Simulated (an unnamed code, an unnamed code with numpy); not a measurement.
# Band extrema and thermoelectric coefficients of Ge, part 2 of 2

Aim: where do the bands of Ge have their extrema, how heavy are electrons and holes, and what Seebeck coefficient follows?

unnamed code; DFT r2SCAN, scalar-relativistic, plane waves, PAW; PAW set soft_1.

So far, gap on the ground-state mesh (eV): step 2 (a first look on a coarse mesh) 0.443; step 3 (relaxing cell and atoms, k-mesh 10×10×10, smearing width 0.02 eV) 0.365; step 8 (k-mesh 10×10×10, smearing width 0.01 eV, other band count) 0.365.

## 9. Transport from the interpolated bands

The bands are interpolated by star functions and summed on a fine mesh. With rigid bands and one relaxation time τ, the Seebeck coefficient is free of τ and the conductivities scale with it.

This step: DFT r2SCAN, scalar-relativistic, plane waves, PAW; PAW set soft_1 (unnamed code with numpy post-processing).

Numbers from this step:

```yaml
hole_density_of_states_mass_at_300_k: 0.689 m_e, all valleys
electron_density_of_states_mass_at_300_k: 0.0967 m_e, all valleys; rough where light
gap_used: 0.3647 eV
```

Rigid bands, constant relaxation time; rows that the mesh does not resolve are left out; x, y and z agree. Transport, by row, the first 40 of 42 rows:

```
T (K)  doping (cm^-3, + holes)  mu - E_VBM (eV)  S x (uV/K)  sigma/tau x (1/(Ω m s))  kappa_e/tau x (W/(m K s))  S² sigma/tau x (W/(m K² s))  R_H, B along z (cm³/C)  Lorenz number (1e-8 V²/K²)  conductivity mass (m_e)  minority/majority carriers  mean S with tau ~ 1/DOS (uV/K)
  300                 -1.00e21           0.9081       -30.9                  1.52e20                    1.13e15                      1.45e11                -0.00554                        2.49                    0.186                    8.00e-18                             2.7
  300                 -3.00e20           0.7024         -37                  5.98e19                    4.33e14                      8.17e10                 -0.0183                        2.41                    0.141                    7.60e-14                           -14.1
  300                  1.00e17           0.1283       664.7                  1.01e16                    9.91e10                       4.47e9                    88.9                        3.26                    0.279                     8.10e-4                           515.1
  300                  1.00e18           0.0682       471.9                  1.01e17                    7.22e11                      2.25e10                    9.01                        2.38                    0.279                     7.90e-6                           396.1
  300                  3.00e18           0.0384       378.7                  3.06e17                    2.18e12                      4.38e10                    2.99                        2.38                    0.277                     8.30e-7                           303.1
  300                  1.00e19           0.0028       280.3                  1.04e18                    7.43e12                      8.18e10                   0.875                        2.38                    0.271                     6.30e-8                           203.4
  300                  3.00e19          -0.0368       201.1                  3.25e18                    2.26e13                      1.31e11                   0.268                        2.31                     0.26                     4.50e-9                           125.9
  300                  1.00e20          -0.0965         124                  1.18e19                    7.07e13                      1.81e11                  0.0693                           2                    0.239                    1.40e-10                            87.4
  300                  3.00e20          -0.1929        55.6                  3.61e19                    2.39e14                      1.11e11                  0.0193                        2.21                    0.234                    1.10e-12                            40.2
  300                  1.00e21           -0.412        23.5                  1.01e20                    7.36e14                      5.55e10                 0.00546                        2.43                     0.28                    6.80e-17                             8.4
  600                 -1.00e21           0.8938       -59.4                  1.50e20                    2.21e15                      5.28e11                -0.00552                        2.46                    0.188                     1.40e-9                             8.8
  600                 -3.00e20           0.6878       -81.9                  5.79e19                    8.22e14                      3.88e11                 -0.0185                        2.37                    0.146                     2.60e-7                           -27.7
  600                 -1.00e20           0.5494      -135.6                  2.16e19                    2.73e14                      3.97e11                 -0.0575                        2.11                     0.13                     1.10e-5                           -82.8
  600                 -3.00e19           0.4518      -217.8                  6.93e18                    8.36e13                      3.29e11                  -0.202                        2.01                    0.122                     2.50e-4                          -105.8
  600                 -1.00e19            0.384      -300.5                  2.40e18                    3.15e13                      2.17e11                  -0.633                        2.18                    0.118                      0.0027                          -132.5
  600                 -3.00e18           0.3191      -380.6                  7.68e17                    1.82e13                      1.11e11                   -2.05                        3.95                        -                       0.031                          -202.8
  600                 -1.00e18           0.2708      -377.3                  3.34e17                    2.47e13                      4.76e10                   -4.29                        12.3                        -                         0.2                          -263.7
  600                 -1.00e17           0.2332      -213.5                  2.07e17                    3.61e13                       9.42e9                    -4.7                        29.1                        -                        0.83                          -285.2
  600                  1.00e17           0.2238      -138.8                  1.93e17                    3.83e13                       3.72e9                   -4.05                          33                        -                        0.84                          -280.3
  600                  1.00e18           0.1863       200.6                  2.01e17                    3.69e13                       8.10e9                   0.304                        30.5                        -                         0.2                          -176.2
  600                  3.00e18           0.1386         399                  3.74e17                    2.26e13                      5.95e10                    1.72                        10.1                        -                       0.032                           126.4
  600                  1.00e19           0.0755         367                  1.14e18                    1.84e13                      1.54e11                   0.685                        2.69                    0.247                      0.0029                             273
  600                  3.00e19           0.0123       281.6                  3.44e18                    3.92e13                      2.73e11                   0.228                         1.9                    0.246                     2.80e-4                           219.9
  600                  1.00e20          -0.0708       184.5                  1.17e19                    1.27e14                      3.98e11                  0.0644                        1.82                    0.241                     1.70e-5                           142.2
  600                  3.00e20          -0.1825       102.6                  3.48e19                    4.16e14                      3.66e11                  0.0196                        1.99                    0.243                     6.60e-7                            73.4
  600                  1.00e21           -0.405        49.6                  1.00e20                    1.41e15                      2.46e11                 0.00534                        2.35                    0.282                     2.70e-9                            21.3
  900                 -1.00e21           0.8709         -88                  1.45e20                    3.19e15                      1.12e12                -0.00556                        2.45                    0.195                     1.20e-6                             1.2
  900                 -3.00e20             0.66      -125.1                  5.47e19                    1.17e15                      8.55e11                 -0.0188                        2.37                    0.155                     6.20e-5                           -48.5
  900                 -1.00e20           0.5142      -187.3                  2.03e19                    4.07e14                      7.11e11                 -0.0578                        2.23                    0.139                      0.0012                          -114.4
  900                 -3.00e19            0.396      -266.9                  6.56e18                    1.73e14                      4.67e11                  -0.191                        2.93                    0.131                       0.018                          -174.3
  900                 -1.00e19           0.3133      -291.1                  2.70e18                    1.83e14                      2.29e11                  -0.438                        7.53                        -                        0.14                          -211.4
  900                 -3.00e18           0.2616      -212.6                  1.69e18                    2.48e14                      7.66e10                  -0.534                        16.3                        -                        0.51                          -210.1
  900                 -1.00e18            0.244      -154.6                  1.52e18                    2.71e14                      3.63e10                  -0.484                        19.8                        -                         0.8                          -195.5
  900                 -1.00e17           0.2359      -122.5                  1.46e18                    2.79e14                      2.20e10                  -0.441                        21.2                        -                        0.98                          -185.2
  900                  1.00e17           0.2341        -115                  1.46e18                    2.81e14                      1.92e10                   -0.43                        21.4                        -                        0.98                          -182.6
  900                  1.00e18           0.2261       -79.7                  1.42e18                    2.87e14                       9.01e9                  -0.372                        22.5                        -                         0.8                            -170
  900                  3.00e18           0.2086         2.2                  1.39e18                    2.92e14                      7020000                  -0.218                        23.4                        -                        0.51                          -136.4
  900                  1.00e19           0.1577       209.1                  1.68e18                    2.47e14                      7.36e10                   0.168                        16.3                        -                        0.14                             8.9
  900                  3.00e19            0.078         292                  3.61e18                    1.55e14                      3.08e11                    0.18                        4.76                    0.239                       0.019                           189.4
  900                  1.00e20          -0.0308       223.8                  1.14e19                    2.08e14                      5.73e11                  0.0608                        2.02                    0.247                      0.0015                           173.1
```

Mean of the diagonal. Table of Seebeck coefficient by p-type doping:

```
p-type doping (cm^-3)  300 K (μV/K)  600 K (μV/K)  900 K (μV/K)
               1.0e17           665          -139          -115
               1.0e18           472           201         -79.7
               3.0e18           379           399           2.2
               1.0e19           280           367           209
               3.0e19           201           282           292
               1.0e20           124           184           224
               3.0e20          55.6           103           141
               1.0e21          23.5          49.6          74.1
```

Table of density of states by energy, zero at the valence-band maximum; read off at these points:

energy (eV), density of states (states/eV/cell) and a bar:
```
    -1.50       1.10 ##########################
    -1.40       0.78 ###################
    -1.30       0.66 ################
    -1.20       0.57 ##############
    -1.10       0.54 #############
    -1.00       0.47 ###########
    -0.90       0.40 ##########
    -0.80       0.32 ########
    -0.70       0.28 #######
    -0.60       0.27 ######
    -0.50       0.22 #####
    -0.40       0.21 #####
    -0.30       0.11 ###
    -0.20       0.12 ###
    -0.10       0.10 ##
     0.00       0.01 
     0.10       0.00 
     0.20       0.00 
     0.30       0.00 
     0.40       0.00 
     0.50       0.04 #
     0.60       0.09 ##
     0.70       0.10 ##
     0.80       0.12 ###
     0.90       0.28 #######
     1.00       0.34 ########
     1.10       0.48 ###########
     1.20       0.59 ##############
     1.30       0.80 ###################
     1.40       0.79 ###################
     1.50       1.01 ########################
     1.56       1.10 ##########################
     1.60       1.08 ##########################
     1.70       1.19 ############################
     1.80       1.27 ##############################
```

The hot, lightly doped rows show conduction by both carriers. Its onset is set by the gap, which a semilocal level does not get right.

Settings: bands on 18×18×18 points, 1247 star functions (5 a point), sums on 108×108×108; no shift of the gap.

The thermal density-of-states mass of electrons, 0.097 mₑ, differs from 0.017 mₑ from the curvature and the valley count: further valleys within a few kT add their states.

## 10. What came out

| Quantity | Value |
| --- | --- |
| gap | 0.365 eV, direct |
| valence-band maximum | Γ |
| conduction-band minimum | Γ |
| electron masses (mₑ) | 0.0174, 0.0174, 0.0174 |
| hole masses along [100], from the top branch down (mₑ) | 0.212, 0.212, 0.0172 |
| hole masses along [111], from the top branch down (mₑ) | 0.488, 0.488, 0.0158 |
| Seebeck coefficient at 300 K, p-type 1e19 cm⁻³ (x, y, z) | 280, 280, 280 µV/K |

**Reading.** Ge has a direct gap of 0.36 eV at this level, from Γ to Γ, with conductivity masses of 0.017 mₑ (from the curvature) for electrons and 0.28 mₑ (thermal average) for holes. The conduction valley is nearly isotropic. It turns non-parabolic quickly (2.7 per eV), so the mass rises with filling. A second conduction valley lies only 0.074 eV higher and fills at high doping or temperature. The valence top is 3-fold degenerate, so holes have several branches whose masses depend on direction. Spin–orbit coupling, left out here, would split a branch off, which lowers the hole density of states and the p-type Seebeck coefficient. At low doping and high temperature, carriers excited across this gap cut the Seebeck coefficient and raise the Lorenz number. In a two-band k·p picture mₑ/m* = 1 + E_P/E_g, which gives a Kane energy of 21 eV: the mass scales with the gap, so a level that opens the gap makes the electrons heavier. Between 1e17 and 1e18 cm⁻³ the Seebeck coefficient of holes falls by 193 µV/K, the (k/e) ln 10 = 198 µV/K a decade of a non-degenerate gas. At 300 K and 1e18 cm⁻³ the holes give a Lorenz number of 2.38e-8 V²/K², against 1.86e-8 for one parabolic band: non-parabolic or further bands raise it, and so does an edge that the interpolation resolves poorly, so the value is rough. Semilocal functionals usually give gaps that are too small, and light masses that are too light along with them. Spin–orbit coupling is left out, which can shift and split bands of the heavier elements. The PAW files were made for PBE, whichever functional acts on the valence electrons.

Computed beside measured:

| quantity | measured | r2SCAN |
| --- | --- | --- |
| band gap (direct gap) (eV) | 0.807 | 0.36 (-0.44 eV) |

Measured values from arxiv:2109.02782 (2021).

Verdict: The band gap is off by -0.44 eV: a clear miss. Local and semilocal functionals usually give gaps below the measured ones. An optical gap can lie under the band gap by the exciton's binding. Zero-point and thermal motion shift the measured gap.

Measured cost of this study's runs, whether or not they are used above (unnamed code, r2SCAN, Ge, 2 atoms, cutoff 500 eV), all on 4 threads of Arm Neoverse V2, shared host:

| run | k-mesh | dense mesh | runs | wall time |
| --- | --- | --- | --- | --- |
| SCF | 6×6×6 | – | 1 | 1.7 s |
| cell relaxation | 10×10×10 | – | 2 | 2.4 to 4.1 s each |
| SCF, dense-mesh levels and bands, from a saved state | 10×10×10 | 18×18×18 | 1 | 3.2 s |
| SCF and states at listed k-points, from a saved state | 10×10×10 | – | 3 | 1.2 to 2.9 s each |

Each time is that of one step. Some steps read the files of earlier runs, which need not all be listed here.

[Launcher and loader lines and one remark on files are left out of these logs.]

[Logs are printed without paths, hosts, clocks, repeated set-up lines and the standing remarks that a program may print on its own settings, such as how far it seeks lower states.]

[Hosts, paths, dates, database ids (printed as entryN), source tags and the programs' standing remarks are cut or masked in the printed files.]
